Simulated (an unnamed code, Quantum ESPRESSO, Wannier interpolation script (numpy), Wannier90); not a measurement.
# TiW: intrinsic spin Hall effect, part 2 of 2

Aim: the intrinsic spin Hall conductivity of TiW and its change with filling.

Quantum ESPRESSO and Wannier90; PBE, plane waves, spinors with spin–orbit coupling; Wannier interpolation.

So far. Step 2 (Self-consistent run): The run, held to time reversal, converged; its Fermi energy lies at 17.90 eV on this program's zero.

## (7) Check of the interpolation

Level of this step: PBE plane-wave DFT on spinors with spin-orbit coupling, PseudoDojo norm-conserving fully relativistic potentials; Wannier interpolation (Wannier90).

Before any sum the model is held against the path.

Contents of w.win:

```
(the same file with)
geninterp = true
```

The run is started by

```
> OMP_NUM_THREADS=1 postw90.x w > geninterp.out
```

What it wrote:

```text
[excerpt: banners, tables of k-points and intermediate centres left out]
                                    SYSTEM
                                    ------
                              Lattice Vectors (Ang)
                    a_1     1.593725  -2.254634   0.000000
                    a_2     1.593725   2.254634   0.000000
                    a_3     0.000000   0.000000   4.468117
                   Unit Cell Volume:      32.11028  (Ang^3)
                        Reciprocal-Space Vectors (Ang^-1)
                    b_1     1.971226  -1.393393   0.000000
                    b_2     1.971226   1.393393  -0.000000
                    b_3    -0.000000   0.000000   1.406227
 *----------------------------------------------------------------------------*
 |   Site       Fractional Coordinate          Cartesian Coordinate (Ang)     |
 +----------------------------------------------------------------------------+
 | ti   1   0.00000   0.00000   0.00000   |    0.00000   0.00000   0.00000    |
 | w    1   0.50000   0.50000   0.50000   |    1.59373   0.00000   2.23406    |
 *----------------------------------------------------------------------------*
 *-------------------------------- POSTW90 -----------------------------------*
 |  Number of Wannier Functions               :                36             |
 |  Number of electrons per state             :                 1             |
 |  Scissor shift applied to conduction bands :             0.000             |
 |  Number of valence bands                   :       not defined             |
 |  Fermi energy (eV)                         :             0.000             |
 |  Output verbosity (1=low, 5=high)          :                 1             |
 |  Timing Level (1=low, 5=high)              :                 1             |
[... cut ...]
 *----------------------------------------------------------------------------*
 *------------------------Generic Band Interpolation--------------------------*
 |  Compute Properties at given k-points      :                 T             |
 |  Calculate band gradients                  :                 F             |
 |  Write data into a single file             :                 T             |
 *----------------------------------------------------------------------------*
 *---------------------------------- K-MESH ----------------------------------*
 +----------------------------------------------------------------------------+
 |                    Distance to Nearest-Neighbour Shells                    |
 |                    ------------------------------------                    |
 |          Shell             Distance (Ang^-1)          Multiplicity         |
 |          -----             -----------------          ------------         |
 +----------------------------------------------------------------------------+
 | The b-vectors are chosen automatically                                     |
 | The following shells are used:                       1,  2,  3             |
 +----------------------------------------------------------------------------+
 |                        Shell   # Nearest-Neighbours                        |
 |                        -----   --------------------                        |
 |                          1               2                                 |
 |                          2               4                                 |
 |                          3               2                                 |
 +----------------------------------------------------------------------------+
 | Completeness relation is fully satisfied [Eq. (B1), PRB 56, 12847 (1997)]  |
 +----------------------------------------------------------------------------+
 |                  b_k Vectors (Ang^-1) and Weights (Ang^2)                  |
 |                  ----------------------------------------                  |
 |            No.         b_k(x)      b_k(y)      b_k(z)        w_b           |
 |            ---        --------------------------------     --------        |
 +----------------------------------------------------------------------------+
 |                           b_k Directions (Ang^-1)                          |
 |                           -----------------------                          |
 |            No.           x           y           z                         |
 |            ---        --------------------------------                     |
 +----------------------------------------------------------------------------+
 Reading restart information from file w.chk :
 written on   at 21:13:30 ... done
 *---------------------------------------------------------------------------*
 |                      Generic Band Interpolation routines                  |
 *---------------------------------------------------------------------------*
 |                                All done.                                  |
 *---------------------------------------------------------------------------*
 *===========================================================================*
 *===========================================================================*
 All done: postw90 exiting
```

Wannier model against the run's bands. Electronic bands along the path, in eV, zero at the Fermi level; # counts the bands kept:

| point | #5 | #6 | #7 | #8 | #9 | #10 | #11 | #12 |
| --- | --- | --- | --- | --- | --- | --- | --- | --- |
| Γ | -1.99 | -1.99 | 0.35 | 0.35 | 0.51 | 0.51 | 0.74 | 0.74 |
| halfway | -2.06 | -2.05 | -0.71 | -0.71 | -0.56 | -0.56 | 0.65 | 0.65 |
| Y | -3.18 | -3.17 | -1.55 | -1.55 | 1.30 | 1.30 | 3.22 | 3.22 |
| halfway | -3.02 | -3.01 | -1.63 | -1.63 | 0.82 | 0.82 | 3.28 | 3.29 |
| C0 | -2.63 | -2.62 | -1.74 | -1.73 | -0.10 | -0.10 | 2.76 | 2.76 |
| halfway | -1.86 | -1.86 | -1.34 | -1.33 | -0.66 | -0.66 | -0.01 | 0.00 |
| Σ0 | -2.63 | -2.62 | -1.74 | -1.73 | -0.10 | -0.10 | 2.76 | 2.76 |
| halfway | -1.92 | -1.92 | -1.03 | -1.02 | 0.32 | 0.32 | 0.65 | 0.65 |
| Γ | -1.99 | -1.99 | 0.35 | 0.35 | 0.51 | 0.51 | 0.74 | 0.74 |
| halfway | -1.85 | -1.85 | 0.05 | 0.08 | 0.45 | 0.45 | 0.60 | 0.65 |
| Z | -1.67 | -1.67 | -0.88 | -0.84 | 0.18 | 0.18 | 0.44 | 0.53 |

The same for DFT:

| point | #5 | #6 | #7 | #8 | #9 | #10 | #11 | #12 |
| --- | --- | --- | --- | --- | --- | --- | --- | --- |
| Γ | -1.99 | -1.99 | 0.35 | 0.35 | 0.51 | 0.51 | 0.74 | 0.74 |
| Y | -3.21 | -3.21 | -1.57 | -1.57 | 1.28 | 1.28 | 3.08 | 3.08 |
| C0 | -2.62 | -2.62 | -1.74 | -1.74 | -0.09 | -0.09 | 2.65 | 2.65 |
| Σ0 | -2.62 | -2.62 | -1.74 | -1.74 | -0.09 | -0.09 | 2.65 | 2.65 |
| Γ | -1.99 | -1.99 | 0.35 | 0.35 | 0.51 | 0.51 | 0.74 | 0.74 |
| Z | -1.67 | -1.67 | -0.85 | -0.85 | 0.19 | 0.19 | 0.47 | 0.47 |

Read from the output:

* miss along the path near the Fermi energy, r.m.s.: 0.0163 eV
* miss along the path near the Fermi energy, largest: 0.084 eV

## (8) Interpolation on dense meshes

Now the model is summed over the zone. Several meshes show the convergence; the finer ones use the symmetry of the state to skip equivalent points.

A script takes Wannier90's subspace and gauge as they are, with no iterations of its own, and reads the exact spin matrices. Pairs of states closer than 0.02 eV are damped in the spin and orbital sums (the key broadening serves the optics alone). Meshes are rounded to multiples of the Wannier mesh, and the results are averaged over the point group, which imposes its zeros and equalities. The key l_leaves_out drops the listed p shells from the orbital operator. 

Contents of berry.in:

```
seed = w
model = wannier90
reduce_mesh = true
fermi_energy = 17.89773
temperature = 300
threads = 2
electrons = 10
meshes = 20 20 12  40 40 24  60 60 36
outer_window = 10.1 60.51
frozen_window = 10.1 20.9
l_leaves_out = 2 5  # p shells of the metals
broadening = 0.1
```

The run is started by

```
> python berry.py berry.in
```

What it wrote:

```text
Wannier interpolation of Berry-phase quantities

 bands 74, functions 36, k-points 75 (5 5 3), neighbours 8
 states in the outer window: 68 to 72; frozen: 10 to 18
 subspace: Omega_I = 30.0370 A^2 [...]; least singular value of the projections 6.35e-02; [...]; share on the trial orbitals 0.9774
 total spread 35.9290 A^2
   n      centre (A)                     spread (A^2)
   1    0.7715   -0.0012    0.0000     1.0133
   2   -0.7729    0.0011    0.0000     1.0087
   3    0.0000    0.3318   -0.6101     1.0876
   4    0.0005   -0.2981   -0.6244     1.0928
   5   -0.7713   -0.0013   -0.0003     1.0152
   6    0.7713    0.0012    0.0000     1.0220
[...]
sums are averaged over 16 operations of the point group (8 with time reversal)
 Fermi level of the model for 10 electrons at 300 K: 17.9335 eV (+36 meV from the typed one)
 model ready after 8 s

 anomalous Hall conductivity at the Fermi level (S/cm)
   mesh            T = 0: yz          zx          xy    |  T: yz          zx          xy       seconds   points summed
   20   20   12          0.0         0.0         0.0  |         0.0         0.0         0.0       6.2      4800
   40   40   24          0.0         0.0         0.0  |         0.0         0.0         0.0      10.2      7875
   60   60   36          0.0         0.0         0.0  |         0.0         0.0         0.0      28.5     22575
 mesh 20 20 12: spin Hall z:xy x:yz y:zx    -555.7     -26.6    -325.4; orbital    4004.8    4565.1    2373.6; Nernst   0.000   0.000   0.000
 mesh 40 40 24: spin Hall z:xy x:yz y:zx    -540.3     -10.9    -317.1; orbital    3924.1    4546.6    2370.7; Nernst   0.000   0.000   0.000
 mesh 60 60 36: spin Hall z:xy x:yz y:zx    -546.8     -14.2    -322.4; orbital    3953.6    4524.4    2371.3; Nernst   0.000   0.000   0.000
 largest part removed by the averaging on the shifted mesh 20 20 12 (noise of model and mesh): ahc 11, shc 52, ohc 75

 at the Fermi level, T = 300 K: states below 10.001, density of states 2.969 /eV a cell
[...]
plasma energies xx yy zz (eV):    6.694    6.189    6.588
[...]
spin Hall conductivity ((hbar/e) S/cm); rows current, columns field
   x         0.0        0.0        0.0
             0.0        0.0      -14.2
             0.0       64.8        0.0
   y         0.0        0.0      331.0
             0.0        0.0        0.0
          -322.4        0.0        0.0
   z         0.0     -546.8        0.0
           609.7        0.0        0.0
             0.0        0.0        0.0
 orbital (atom-centred) Hall conductivity ((hbar/e) S/cm); rows current, columns field
   x         0.0        0.0        0.0
             0.0        0.0     4524.4
             0.0    -3955.4        0.0
   y         0.0        0.0    -2656.9
             0.0        0.0        0.0
          2371.3        0.0        0.0
   z         0.0     3953.6        0.0
         -5980.9        0.0        0.0
             0.0        0.0        0.0
[...]
done after 52 s
```

It took 53 s on 2 threads; peak memory 0.43 GiB; 1.7 min of CPU time.

Counting electrons on the dense mesh moves the Fermi energy by +36 meV from the typed one; the mesh and smearing of the self-consistent run and the miss of the model all enter. All sums of the script use the moved value.

The model follows the run's bands within 1.5 eV of the Fermi energy to 16 meV r.m.s. and 84 meV at worst, inside the 50 and 400 meV that were set as limits.

On the meshes from coarse to fine the spin Hall component z:xy at 300 K reads -556, -540 and -547 (hbar/e) S/cm. The last step changes it by about 1 %, so at the Fermi energy the sum has settled for this model.

T = 300 K, mesh [60, 60, 36]. The spin Hall conductivity by shift of the Fermi energy, zero at the neutral filling; values in (hbar/e) S/cm:

| shift of the Fermi energy (eV) | z:xy | x:yz | y:zx |
| --- | --- | --- | --- |
| -1.50 | -550 | 266 | 83.9 |
| -1.40 | -776 | 482 | 116 |
| -1.30 | -863 | 362 | -72 |
| -1.20 | -700 | 212 | -24.6 |
| -1.10 | -555 | 72 | 44.2 |
| -1.00 | -581 | -21.1 | 53.4 |
| -0.90 | -673 | -133 | 121 |
| -0.80 | -356 | -243 | 256 |
| -0.65 | -72.6 | -681 | 384 |
| -0.55 | -337 | -727 | 234 |
| -0.45 | -516 | -383 | -100 |
| -0.35 | -592 | -128 | -298 |
| -0.25 | -642 | -35.1 | -427 |
| -0.15 | -671 | 6.5 | -477 |
| -0.05 | -613 | 9.4 | -394 |
| 0.00 | -547 | -14.2 | -322 |
| 0.05 | -472 | -46.7 | -267 |
| 0.15 | -378 | -124 | -208 |
| 0.25 | -325 | -230 | -226 |
| 0.35 | -305 | -303 | -366 |
| 0.45 | -326 | -272 | -536 |
| 0.55 | -446 | -402 | -641 |
| 0.65 | -567 | -543 | -729 |
| 0.80 | -552 | -504 | -682 |
| 0.90 | -520 | -461 | -569 |
| 1.00 | -514 | -462 | -477 |
| 1.10 | -465 | -469 | -470 |
| 1.20 | -402 | -429 | -593 |
| 1.30 | -318 | -420 | -574 |
| 1.40 | -237 | -444 | -518 |
| 1.50 | -153 | -394 | -454 |

Lorentzian half width 0.1 eV; sound only where both levels lie in the frozen window. Interband conductivity against photon energy:

| photon energy (eV) | Re xx (S/cm) | Re yy (S/cm) | Re zz (S/cm) |
| --- | --- | --- | --- |
| 0.000 | 1519 | 1362 | 1397 |
| 0.200 | 2149 | 2033 | 2117 |
| 0.400 | 4083 | 3557 | 4184 |
| 0.600 | 6973 | 5772 | 5786 |
| 0.800 | 4729 | 4639 | 4522 |
| 1.000 | 3896 | 4458 | 4298 |
| 1.200 | 3830 | 4851 | 4083 |
| 1.400 | 4004 | 5282 | 3947 |
| 1.600 | 4248 | 5107 | 4352 |
| 1.800 | 4577 | 4923 | 5442 |
| 2.000 | 4723 | 4747 | 5623 |
| 2.200 | 4964 | 5116 | 5601 |
| 2.400 | 5373 | 5694 | 5896 |
| 2.600 | 5928 | 6048 | 6194 |
| 2.800 | 6546 | 6648 | 6326 |
| 3.000 | 6937 | 7045 | 6476 |
| 3.200 | 7197 | 7314 | 6731 |
| 3.400 | 7515 | 7308 | 7152 |
| 3.600 | 8188 | 7414 | 7760 |
| 3.800 | 9854 | 7961 | 8666 |
| 4.000 | 11056 | 9130 | 10266 |
| 4.200 | 10945 | 9979 | 11952 |
| 4.400 | 10862 | 11118 | 13345 |
| 4.600 | 11507 | 12871 | 13708 |
| 4.800 | 11639 | 12851 | 12679 |
| 5.000 | 11437 | 12124 | 10311 |
| 5.200 | 10343 | 11148 | 8713 |
| 5.400 | 8708 | 9123 | 7022 |
| 5.600 | 7620 | 7794 | 6225 |
| 5.800 | 6780 | 6657 | 5940 |
| 6.000 | 5749 | 5532 | 5336 |

## (9) Spin Hall conductivity by postw90

postw90 gives one component by its own formula, as a check of size and sign.

Contents of w.win:

```
(the same file with)
berry = true
berry_task = shc
shc_method = qiao
berry_kmesh = 15 15 9
shc_alpha = 2
shc_beta = 3
shc_gamma = 1
kubo_adpt_smr = false
kubo_smr_fixed_en_width = 0.05
fermi_energy_min = 16.8977
fermi_energy_max = 18.8977
fermi_energy_step = 0.1
```

The run is started by

```
> OMP_NUM_THREADS=1 mpirun -n 2 postw90.x w > shc.out
```

What it wrote:

```text
[excerpt: banners, tables of k-points and intermediate centres left out]
                                    SYSTEM
                                    ------
                              Lattice Vectors (Ang)
                    a_1     1.593725  -2.254634   0.000000
                    a_2     1.593725   2.254634   0.000000
                    a_3     0.000000   0.000000   4.468117
                   Unit Cell Volume:      32.11028  (Ang^3)
                        Reciprocal-Space Vectors (Ang^-1)
                    b_1     1.971226  -1.393393   0.000000
                    b_2     1.971226   1.393393  -0.000000
                    b_3    -0.000000   0.000000   1.406227
 *----------------------------------------------------------------------------*
 |   Site       Fractional Coordinate          Cartesian Coordinate (Ang)     |
 +----------------------------------------------------------------------------+
 | ti   1   0.00000   0.00000   0.00000   |    0.00000   0.00000   0.00000    |
 | w    1   0.50000   0.50000   0.50000   |    1.59373   0.00000   2.23406    |
 *----------------------------------------------------------------------------*
 *-------------------------------- POSTW90 -----------------------------------*
 |  Number of Wannier Functions               :                36             |
 |  Number of electrons per state             :                 1             |
 |  Scissor shift applied to conduction bands :             0.000             |
 |  Number of valence bands                   :       not defined             |
 |  Fermi energy     :      21 steps from   16.898 to   18.898 eV             |
 |  Output verbosity (1=low, 5=high)          :                 1             |
 |  Timing Level (1=low, 5=high)              :                 1             |
[... cut ...]
 +----------------------------------------------------------------------------+
 | Completeness relation is fully satisfied [Eq. (B1), PRB 56, 12847 (1997)]  |
 +----------------------------------------------------------------------------+
 |                  b_k Vectors (Ang^-1) and Weights (Ang^2)                  |
 |                  ----------------------------------------                  |
 |            No.         b_k(x)      b_k(y)      b_k(z)        w_b           |
 |            ---        --------------------------------     --------        |
 +----------------------------------------------------------------------------+
 |                           b_k Directions (Ang^-1)                          |
 |                           -----------------------                          |
 |            No.           x           y           z                         |
 |            ---        --------------------------------                     |
 +----------------------------------------------------------------------------+
 Reading restart information from file w.chk :
 written on   at 21:13:30 ... done
 Reading overlaps from w.mmn in get_AA_R
 Reading spin matrices from w.spn in get_SS_R : Created
 Reading spin matrices from w.spn in get_SHC_R : Created
 Reading overlaps from w.mmn in get_SHC_R
 Properties calculated in module  b e r r y
   * Spin Hall Conductivity
     Qiao's SHC (Phys.Rev.B 98.214402)
     Fermi energy scan
 Calculation started
   k-points       wall      diff
 Interpolation grid: 15 15 9
 Using fixed smearing
       fixed smearing width    0.050 eV
 Output data files related to Spin Hall conductivity:
   * w-shc-fermiscan.dat
 All done: postw90 exiting
```

T = 0 K, mesh [15, 15, 9]. The spin Hall conductivity, x:yz by shift of the Fermi energy, zero at the Fermi energy typed for the model:

| shift of the Fermi energy (eV) | spin Hall conductivity, x:yz ((hbar/e) S/cm) |
| --- | --- |
| -1.000 | -31.1 |
| -0.900 | -124 |
| -0.800 | -145 |
| -0.700 | -607 |
| -0.600 | -418 |
| -0.500 | -442 |
| -0.400 | -281 |
| -0.300 | -61.5 |
| -0.200 | -38.6 |
| -0.100 | -109 |
| 0.000 | -67.3 |
| 0.100 | -54 |
| 0.200 | -163 |
| 0.300 | -251 |
| 0.400 | -305 |
| 0.500 | -258 |
| 0.600 | -410 |
| 0.700 | -499 |
| 0.800 | -422 |
| 0.900 | -352 |
| 1.000 | -346 |

The scan is centred on the Fermi energy typed for the model. At zero temperature and on this coarse mesh it is a rough check: at zero shift it gives -67.3, and the dense sum at 300 K gave -14.2 for this component, at a Fermi energy moved by +36 meV. The two also damp close pairs of states differently (0.05 and 0.02 eV), which matters where spin–orbit splittings are that small.

## (10) A check by hand

The volume an atom is 16.06 Å³, and its cube root, d = 2.52 Å, serves as a length scale. One conductance quantum over that length gives (e²/h)/d = 3.874×10⁻⁵ S / 2.52×10⁻⁸ cm = 1537 S/cm. The computed -547 (ħ/e) × S/cm is -0.36 of that. For a sample with a resistivity of 50 μΩ cm (σ = 2×10⁴ S/cm, a value assumed for the example) the spin Hall angle, θ = (2e/ħ) σ_s/σ, would be 2 × -547/20000 = -5.5 %; authors who leave out the factor 2 quote half of that.

## (11) Results

| Quantity | Value |
| --- | --- |
| spin Hall conductivity z:xy (spin:current,field) at 300 K | -547 (hbar/e) S/cm |
| Wannier functions | 36, miss along the path 16 meV r.m.s. near the Fermi energy |

The spin Hall conductivity z:xy is -547 (hbar/e) S/cm, a sizeable value. Within ±1.0 eV this spin Hall component is largest in size, about -673, with the Fermi energy shifted by -0.90 eV; away from zero shift the mesh wasn't checked. Along the transition series the intrinsic spin Hall conductivity tends to be negative up to about seven s and d electrons an atom and positive beyond, following the sign of L·S. This crystal has 5, and its sign follows the trend. Only the intrinsic part is computed; wherever there are carriers, scattering adds side-jump and skew parts of either sign. The cell comes from a database of computed structures and need not be a phase that has been made.

[Logs and program files are shortened in this print: banners, set-up blocks, solver, clock and traceback lines can be left out without a mark of their own.]

[Logs are printed without paths, hosts, clocks, repeated set-up lines and the standing remarks that a program may print on its own settings, such as how far it seeks lower states.]

[Hosts, paths, dates, database ids (printed as entryN), source tags and the programs' standing remarks are cut or masked in the printed files.]

[Where a cell is said to come from a database of computed structures, the database is the Materials Project.]

[Lattice constants of own cells that a recipe calls measured were typed without a cited source.]

[This study's Quantum ESPRESSO runs used version 7.5.]
